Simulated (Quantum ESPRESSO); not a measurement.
# E(M) of MnAu

Wanted: E(M) for MnAu from a parallel start.

Main program and level: Quantum ESPRESSO 7.5; PBE; plane waves with GBRV 1.5 PBE potentials, no spin-orbit coupling.

**1. Set-up**

The structure is tetragonal, space group P4/mmm (No. 123). The conventional cell has a = 3.189 Å, b = 3.189 Å, c = 3.310 Å, α = 90.00°, β = 90.00°, γ = 90.00°. Nearest to Mn lie 8 Au at 2.80 Å. Nearest to Au lie 8 Mn at 2.80 Å. Farther neighbours are not listed.

As a file:

```cif
data_structure
_symmetry_space_group_name_H-M 'P 1'
_symmetry_Int_Tables_number 1
_cell_length_a 3.1887
_cell_length_b 3.1887
_cell_length_c 3.3099
_cell_angle_alpha 90.000
_cell_angle_beta 90.000
_cell_angle_gamma 90.000
_cell_volume 33.65
loop_
_atom_site_label
_atom_site_type_symbol
_atom_site_fract_x
_atom_site_fract_y
_atom_site_fract_z
_atom_site_occupancy
Mn1 Mn 0.50000 0.50000 0.50000 1
Au2 Au 0.00000 0.00000 0.00000 1
```

The cell comes from Materials Project 2023-11-01, a database of computed structures, and need not be the stable phase.

**2. No moment imposed**

ASE passes magmoms on as starting_magnetization. pw.x reads values of 1 or more as Bohr magnetons; where all are smaller, it reads them as fractions of the valence charge.

Contents of pw.py:

```python
from ase import Atoms
from ase.calculators.espresso import Espresso, EspressoProfile

atoms = Atoms(['Mn', 'Au'],
    cell=[[3.188725, 0.0, 0.0],
         [0.0, 3.188725, 0.0],
         [0.0, 0.0, 3.309863]],
    scaled_positions=[[0.5, 0.5, 0.5],
         [0.0, 0.0, 0.0]],
    pbc=True,
    magmoms=[3.5, 0.0])
input_data = {
    'control': {'calculation': 'scf', 'prefix': 'pwscf', 'outdir': './tmp', 'disk_io': 'nowf'},
    'system': {'ecutwfc': 40.0, 'ecutrho': 280.0, 'nbnd': 22, 'occupations': 'smearing', 'smearing': 'fd', 'degauss': 0.00734986, 'nspin': 2},
    'electrons': {'conv_thr': 4e-09, 'electron_maxstep': 150, 'mixing_beta': 0.3},
}
atoms.calc = Espresso(
    profile=EspressoProfile(command='mpirun -n 2 pw.x -nk 2', pseudo_dir='pseudo'),
    pseudopotentials={'Mn': 'mn_pbe_v1.5.uspp.F.UPF', 'Au': 'au_pbe_v1.uspp.F.UPF'},
    input_data=input_data,
    kpts=(8, 8, 8),
    koffset=(0, 0, 0))
atoms.get_potential_energy()
energy = atoms.calc.results['free_energy']
print(f'free energy: {energy:.6f} eV')
print('site moments (muB):', atoms.get_magnetic_moments().round(3))
```

Command:

```console
OMP_NUM_THREADS=1 python3 pw.py > pw.log
```

What it wrote:

```text
free energy: -4438.178020 eV
site moments (muB): [3.961 0.081]

--- espresso.pwo ---
Program PWSCF v.7.5 starts

Warning: card &CELL ignored
Warning: card &FCP ignored
Warning: card &RISM ignored

     Message from routine setup:
     using ibrav=0 with symmetry is DISCOURAGED, use correct ibrav instead

     K-points division:     npool     =       2
     Subspace diagonalization in iterative solution of the eigenvalue problem:

     G-vector sticks info
     --------------------
     sticks:   dense  smooth     PW     G-vecs:    dense   smooth      PW
     Sum         805     465    145                17941     7777    1399

     Using Slab Decomposition

     bravais-lattice index     =            0
     lattice parameter (alat)  =       6.0258  a.u.
     unit-cell volume          =     227.1124 (a.u.)^3
     number of atoms/cell      =            2
     number of atomic types    =            2
     number of electrons       =        26.00
     number of Kohn-Sham states=           22
     kinetic-energy cutoff     =      40.0000  Ry
     charge density cutoff     =     280.0000  Ry
     scf convergence threshold =      4.0E-09
     mixing beta               =       0.3000
     number of iterations used =            8  plain     mixing
     Exchange-correlation= SLA  PW   PBE  PBE
                           (   1   4   3   4   0   0   0)

     celldm(1)=   6.025817  celldm(2)=   0.000000  celldm(3)=   0.000000
     celldm(4)=   0.000000  celldm(5)=   0.000000  celldm(6)=   0.000000

     crystal axes: (cart. coord. in units of alat)
               a(1) = (   1.000000   0.000000   0.000000 )
               a(2) = (   0.000000   1.000000   0.000000 )
               a(3) = (   0.000000   0.000000   1.037989 )

     reciprocal axes: (cart. coord. in units 2 pi/alat)
               b(1) = (  1.000000  0.000000  0.000000 )
               b(2) = (  0.000000  1.000000  0.000000 )
               b(3) = (  0.000000  0.000000  0.963401 )

     PseudoPot. # 1 for Mn read from file:
     mn_pbe_v1.5.uspp.F.UPF
     Pseudo is Ultrasoft + core correction, Zval = 15.0
     Generated by new atomic code, or converted to UPF format
     Using radial grid of  859 points,  6 beta functions with:
                l(1) =   0
                l(2) =   0
                l(3) =   1
                l(4) =   1
                l(5) =   2
                l(6) =   2
     Q(r) pseudized with  8 coefficients,  rinner =    0.950   0.950   0.950
                                                       0.950   0.950

     PseudoPot. # 2 for Au read from file:
     au_pbe_v1.uspp.F.UPF
     Pseudo is Ultrasoft + core correction, Zval = 11.0
     Generated by new atomic code, or converted to UPF format
     Using radial grid of  985 points,  7 beta functions with:
                l(1) =   0
                l(2) =   0
                l(3) =   1
                l(4) =   1
                l(5) =   2
                l(6) =   2
                l(7) =   3
     Q(r) pseudized with  6 coefficients,  rinner =    1.900   1.900   1.900
                                                       1.900   1.900   1.900
                                                       1.900

     atomic species   valence    mass     pseudopotential
     Mn               15.00    54.93804     Mn( 1.00)
     Au               11.00   196.96657     Au( 1.00)

     Starting magnetic structure
     atomic species   magnetization
     Mn              0.233
     Au              0.000

     16 Sym. Ops., with inversion, found

   Cartesian axes

     site n.     atom                  positions (alat units)
         1        Mn     tau(   1) = (   0.5000000   0.5000000   0.5189947  )
         2        Au     tau(   2) = (   0.0000000   0.0000000   0.0000000  )

     number of k points=    75  Fermi-Dirac smearing, width (Ry)=  0.0073
                       cart. coord. in units 2pi/alat
        k(    1) = (   0.0000000   0.0000000   0.0000000), wk =   0.0019531
        k(    2) = (   0.0000000   0.0000000   0.1204251), wk =   0.0039062
        k(    3) = (   0.0000000   0.0000000   0.2408502), wk =   0.0039062
        k(    4) = (   0.0000000   0.0000000   0.3612753), wk =   0.0039062
        k(    5) = (   0.0000000   0.0000000  -0.4817005), wk =   0.0019531
        [... 70 further k-points ...]

     Dense  grid:    17941 G-vectors     FFT dimensions: (  36,  36,  36)

     Smooth grid:     7777 G-vectors     FFT dimensions: (  25,  25,  25)

     Check: negative core charge=   -0.000025
     Generating pointlists ...
     new r_m :   0.3618 (alat units)  2.1802 (a.u.) for type    1
     new r_m :   0.3618 (alat units)  2.1802 (a.u.) for type    2

     Initial potential from superposition of free atoms

     starting charge      25.4998, renormalised to      26.0000
     Starting wfcs are   22 randomized atomic wfcs

     Self-consistent Calculation

     iteration #  1     ecut=    40.00 Ry     beta= 0.30
     Davidson diagonalization with overlap
     ethr =  1.00E-02,  avg # of iterations =  3.8

     total energy              =    -326.09944969 Ry
     estimated scf accuracy    <       0.58844423 Ry

     total magnetization       =     3.81 Bohr mag/cell
     absolute magnetization    =     3.86 Bohr mag/cell

     iteration #  2     ecut=    40.00 Ry     beta= 0.30
     Davidson diagonalization with overlap
     ethr =  2.26E-03,  avg # of iterations =  1.9

     total energy              =    -326.18861983 Ry
     estimated scf accuracy    <       0.02298428 Ry

     total magnetization       =     3.95 Bohr mag/cell
     absolute magnetization    =     4.03 Bohr mag/cell

     iteration #  3     ecut=    40.00 Ry     beta= 0.30
     Davidson diagonalization with overlap
     ethr =  8.84E-05,  avg # of iterations =  3.1

     negative rho (up, down):  0.000E+00 4.610E-05

     total energy              =    -326.19781960 Ry
     estimated scf accuracy    <       0.00710493 Ry

     total magnetization       =     4.00 Bohr mag/cell
     absolute magnetization    =     4.11 Bohr mag/cell

     [... further iterations left out ...]

     iteration #  8     ecut=    40.00 Ry     beta= 0.30
     Davidson diagonalization with overlap
     ethr =  1.67E-08,  avg # of iterations =  3.1

     negative rho (up, down):  0.000E+00 3.393E-04

     total energy              =    -326.20009472 Ry
     estimated scf accuracy    <       0.00001250 Ry

     total magnetization       =     4.13 Bohr mag/cell
     absolute magnetization    =     4.29 Bohr mag/cell

     iteration #  9     ecut=    40.00 Ry     beta= 0.30
     Davidson diagonalization with overlap
     ethr =  1.67E-08,  avg # of iterations =  2.0

     negative rho (up, down):  0.000E+00 3.389E-04

     total energy              =    -326.20009617 Ry
     estimated scf accuracy    <       0.00000072 Ry

     total magnetization       =     4.13 Bohr mag/cell
     absolute magnetization    =     4.29 Bohr mag/cell

     iteration # 10     ecut=    40.00 Ry     beta= 0.30
     Davidson diagonalization with overlap
     ethr =  2.78E-09,  avg # of iterations =  2.0

     negative rho (up, down):  0.000E+00 3.384E-04

     total energy              =    -326.20009631 Ry
     estimated scf accuracy    <       0.00000007 Ry

     total magnetization       =     4.13 Bohr mag/cell
     absolute magnetization    =     4.29 Bohr mag/cell

     iteration # 11     ecut=    40.00 Ry     beta= 0.30
     Davidson diagonalization with overlap
     ethr =  2.59E-10,  avg # of iterations =  2.6

     negative rho (up, down):  0.000E+00 3.383E-04

     Magnetic moment per site  (integrated on atomic sphere of radius R)
     atom   1 (R=0.362)  charge= 13.6003  magn=  3.9608
     atom   2 (R=0.362)  charge=  9.1605  magn=  0.0814

     End of self-consistent calculation

     Number of k-points >= 100: set verbosity='high' to print the bands.

     the Fermi energy is    14.4568 ev

!    total energy              =    -326.20009636 Ry
     estimated scf accuracy    <          1.9E-09 Ry
     smearing contrib. (-TS)   =      -0.00293491 Ry
     internal energy E=F+TS    =    -326.19716145 Ry

     The total energy is F=E-TS. E is the sum of the following terms:
     one-electron contribution =    -105.01554132 Ry
     hartree contribution      =      71.97235303 Ry
     xc contribution           =     -88.88227497 Ry
     ewald contribution        =    -204.27169818 Ry

     total magnetization       =     4.13 Bohr mag/cell
     absolute magnetization    =     4.29 Bohr mag/cell

     convergence has been achieved in  11 iterations

=------------------------------------------------------------------------------=
   JOB DONE.
=------------------------------------------------------------------------------=
```

Elapsed: 26 s, on 2 MPI ranks of Arm Neoverse V1, shared host; peak memory 0.3 GiB.

Spin moment in the atom's sphere by atom:

| atom | spin moment in the atom's sphere (μB) |
| --- | --- |
| Mn1 | 3.96 |
| Au2 | 0.08 |

Read from the output:

```
smearing term TS       : 0.03993 eV
magnetization          : 4.128 μB
absolute magnetization : 4.286 μB
final state            : ferromagnetic
```

**3. Moment fixed at 0 μB**

The two spin channels are filled to separate Fermi energies, so that the total moment meets the target. Half of the up one less the down one is the slope dE/dM.

Changes to pw.py since step 2:

```diff
@@ -10,6 +10,6 @@
     pbc=True,
-    magmoms=[3.5, 0.0])
+    magmoms=[0.175, 0.0])
 input_data = {
     'control': {'calculation': 'scf', 'prefix': 'pwscf', 'outdir': './tmp', 'disk_io': 'nowf'},
-    'system': {'ecutwfc': 40.0, 'ecutrho': 280.0, 'nbnd': 22, 'occupations': 'smearing', 'smearing': 'fd', 'degauss': 0.00734986, 'nspin': 2},
+    'system': {'ecutwfc': 40.0, 'ecutrho': 280.0, 'nbnd': 23, 'occupations': 'smearing', 'smearing': 'fd', 'degauss': 0.00734986, 'nspin': 2, 'tot_magnetization': 0.0},
     'electrons': {'conv_thr': 4e-09, 'electron_maxstep': 150, 'mixing_beta': 0.3},
```

Command:

```console
OMP_NUM_THREADS=1 python3 pw.py > pw.log
```

What it wrote:

```text
     [... lines left out ...]
free energy: -4436.548268 eV
site moments (muB): [ 0. -0.]
--- espresso.pwo ---
Program PWSCF v.7.5 starts
     [... lines left out ...]
     number of atoms/cell      =            2
     [... lines left out ...]
     number of electrons       =        26.00 (up:  13.00, down:  13.00)
     number of Kohn-Sham states=           23
     kinetic-energy cutoff     =      40.0000  Ry
     charge density cutoff     =     280.0000  Ry
     scf convergence threshold =      4.0E-09
     [... lines left out ...]
     16 Sym. Ops., with inversion, found
     [... lines left out ...]
     number of k points=    75  Fermi-Dirac smearing, width (Ry)=  0.0073
     [... lines left out ...]
     iteration # 20     ecut=    40.00 Ry     beta= 0.30
     [... lines left out ...]
     Magnetic moment per site  (integrated on atomic sphere of radius R)
     atom   1 (R=0.362)  charge= 13.6412  magn=  0.0002
     atom   2 (R=0.362)  charge=  9.1080  magn= -0.0000
     [... lines left out ...]
     the spin up/dw Fermi energies are    13.6461   13.6468 ev
!    total energy              =    -326.08031184 Ry
     estimated scf accuracy    <          2.5E-09 Ry
     smearing contrib. (-TS)   =      -0.01208833 Ry
     [... lines left out ...]
     total magnetization       =     0.00 Bohr mag/cell
     absolute magnetization    =     0.01 Bohr mag/cell
     convergence has been achieved in  20 iterations
```

Run time: 47 s. Hardware: 2 MPI ranks; peak memory 0.3 GiB.

Read from the output:

```yaml
magnetization: 0 μB
absolute_magnetization: 0.006 μB
half_the_difference_of_the_two_fermi_energies: -0.3 meV
largest_moment: 0 μB
```

**4. Moment fixed at 0.929 μB**

Changes to pw.py since step 3:

```diff
@@ -10,6 +10,6 @@
     pbc=True,
-    magmoms=[0.175, 0.0])
+    magmoms=[0.929, 0.0])
 input_data = {
     'control': {'calculation': 'scf', 'prefix': 'pwscf', 'outdir': './tmp', 'disk_io': 'nowf'},
-    'system': {'ecutwfc': 40.0, 'ecutrho': 280.0, 'nbnd': 23, 'occupations': 'smearing', 'smearing': 'fd', 'degauss': 0.00734986, 'nspin': 2, 'tot_magnetization': 0.0},
+    'system': {'ecutwfc': 40.0, 'ecutrho': 280.0, 'nbnd': 23, 'occupations': 'smearing', 'smearing': 'fd', 'degauss': 0.00734986, 'nspin': 2, 'tot_magnetization': 0.929},
     'electrons': {'conv_thr': 4e-09, 'electron_maxstep': 150, 'mixing_beta': 0.3},
```

Command:

```console
OMP_NUM_THREADS=1 python3 pw.py > pw.log
```

What it wrote:

```text
     [... lines left out ...]
free energy: -4436.678968 eV
site moments (muB): [ 1.033 -0.045]
--- espresso.pwo ---
Program PWSCF v.7.5 starts
     [... lines left out ...]
     number of atoms/cell      =            2
     [... lines left out ...]
     number of electrons       =        26.00 (up:  13.46, down:  12.54)
     number of Kohn-Sham states=           23
     kinetic-energy cutoff     =      40.0000  Ry
     charge density cutoff     =     280.0000  Ry
     scf convergence threshold =      4.0E-09
     [... lines left out ...]
     16 Sym. Ops., with inversion, found
     [... lines left out ...]
     number of k points=    75  Fermi-Dirac smearing, width (Ry)=  0.0073
     [... lines left out ...]
     iteration # 23     ecut=    40.00 Ry     beta= 0.30
     [... lines left out ...]
     Magnetic moment per site  (integrated on atomic sphere of radius R)
     atom   1 (R=0.362)  charge= 13.6405  magn=  1.0334
     atom   2 (R=0.362)  charge=  9.1110  magn= -0.0452
     [... lines left out ...]
     the spin up/dw Fermi energies are    13.4542   13.9747 ev
!    total energy              =    -326.08991810 Ry
     estimated scf accuracy    <          3.2E-09 Ry
     smearing contrib. (-TS)   =      -0.01129181 Ry
     [... lines left out ...]
     total magnetization       =     0.93 Bohr mag/cell
     absolute magnetization    =     1.17 Bohr mag/cell
     convergence has been achieved in  23 iterations
```

Run time: 54 s. Hardware: 2 MPI ranks; peak memory 0.39 GiB.

Spin moment in the atom's sphere by atom:

| atom | spin moment in the atom's sphere (μB) |
| --- | --- |
| Mn1 | 1.03 |
| Au2 | -0.05 |

This step gave:

- magnetization: 0.929 μB
- absolute magnetization: 1.172 μB
- half the difference of the two Fermi energies: -260.3 meV

**5. Moment fixed at 1.858 μB**

Changes to pw.py since step 4:

```diff
@@ -10,6 +10,6 @@
     pbc=True,
-    magmoms=[0.929, 0.0])
+    magmoms=[1.858, 0.0])
 input_data = {
     'control': {'calculation': 'scf', 'prefix': 'pwscf', 'outdir': './tmp', 'disk_io': 'nowf'},
-    'system': {'ecutwfc': 40.0, 'ecutrho': 280.0, 'nbnd': 23, 'occupations': 'smearing', 'smearing': 'fd', 'degauss': 0.00734986, 'nspin': 2, 'tot_magnetization': 0.929},
+    'system': {'ecutwfc': 40.0, 'ecutrho': 280.0, 'nbnd': 24, 'occupations': 'smearing', 'smearing': 'fd', 'degauss': 0.00734986, 'nspin': 2, 'tot_magnetization': 1.858},
     'electrons': {'conv_thr': 4e-09, 'electron_maxstep': 150, 'mixing_beta': 0.3},
```

Command:

```console
OMP_NUM_THREADS=1 python3 pw.py > pw.log
```

What it wrote:

```text
     [... lines left out ...]
free energy: -4437.025127 eV
site moments (muB): [ 2.037 -0.077]
--- espresso.pwo ---
Program PWSCF v.7.5 starts
     [... lines left out ...]
     number of atoms/cell      =            2
     [... lines left out ...]
     number of electrons       =        26.00 (up:  13.93, down:  12.07)
     number of Kohn-Sham states=           24
     kinetic-energy cutoff     =      40.0000  Ry
     charge density cutoff     =     280.0000  Ry
     scf convergence threshold =      4.0E-09
     [... lines left out ...]
     16 Sym. Ops., with inversion, found
     [... lines left out ...]
     number of k points=    75  Fermi-Dirac smearing, width (Ry)=  0.0073
     [... lines left out ...]
     iteration # 18     ecut=    40.00 Ry     beta= 0.30
     [... lines left out ...]
     Magnetic moment per site  (integrated on atomic sphere of radius R)
     atom   1 (R=0.362)  charge= 13.6360  magn=  2.0374
     atom   2 (R=0.362)  charge=  9.1186  magn= -0.0774
     [... lines left out ...]
     the spin up/dw Fermi energies are    13.2832   14.2572 ev
!    total energy              =    -326.11536034 Ry
     estimated scf accuracy    <          3.6E-09 Ry
     smearing contrib. (-TS)   =      -0.01176787 Ry
     [... lines left out ...]
     total magnetization       =     1.86 Bohr mag/cell
     absolute magnetization    =     2.26 Bohr mag/cell
     convergence has been achieved in  18 iterations
```

Run time: 43 s. Hardware: 2 MPI ranks; peak memory 0.38 GiB; 86 s of CPU time.

Numbers from this step:

| Quantity | Value |
| --- | --- |
| magnetization | 1.858 μB |
| absolute magnetization | 2.258 μB |
| half the difference of the two Fermi energies | -487 meV |
| largest moment | 2.037 μB |

**6. The curve**

The runs not shown differ in the target, the start and the number of states alone. The point at 4.13 μB is the free run, entered with slope zero.

Table of energy over the lowest by total spin moment:

| total spin moment (μB a cell) | energy over the lowest (meV a cell) |
| --- | --- |
| 0.00 | 1630 |
| 0.93 | 1499 |
| 1.86 | 1153 |
| 2.79 | 610 |
| 3.71 | 72.1 |
| 4.13 | 0 |
| 4.64 | 119 |
| 5.57 | 1080 |

dE/dM against total spin moment:

| total spin moment (μB a cell) | dE/dM (meV/μB) |
| --- | --- |
| 0.00 | -0.344 |
| 0.93 | -260 |
| 1.86 | -487 |
| 2.79 | -652 |
| 3.71 | -395 |
| 4.13 | 0 |
| 4.64 | 478 |
| 5.57 | 1672 |

Table of largest site moment by total spin moment:

| total spin moment (μB a cell) | largest site moment (μB) |
| --- | --- |
| 0.00 | 2.1e-4 |
| 0.93 | 1.03 |
| 1.86 | 2.04 |
| 2.79 | 2.96 |
| 3.71 | 3.72 |
| 4.13 | 3.96 |
| 4.64 | 4.21 |
| 5.57 | 4.56 |

**7. Summary of results**

* moment of the free run: 4.13 μB a cell
* energy at zero total moment: 1630 meV a cell over the lowest
* ΔE/ΔM² from the lowest point to 4.64 and to 3.71 μB: 446 and 422 meV/μB²

What this shows: At zero total moment the site moments vanish, so the 1630 meV a cell is the energy of forming them. The points show one minimum alone. The cell holds one seeded atom, so opposed orders, which may lie lower, cannot form in it. Energies are free energies at an electronic temperature of 1160 K, which lowers moments and differences where the moments are itinerant.

[Logs and program files are shortened in this print: banners, set-up blocks, solver, clock and traceback lines can be left out without a mark of their own.]

[Logs are printed without paths, hosts, clocks, repeated set-up lines and the standing remarks that a program may print on its own settings, such as how far it seeks lower states.]

[Hosts, paths, dates, database ids (printed as entryN), source tags and the programs' standing remarks are cut or masked in the printed files.]

[Where a cell is said to come from a database of computed structures, the database is the Materials Project.]
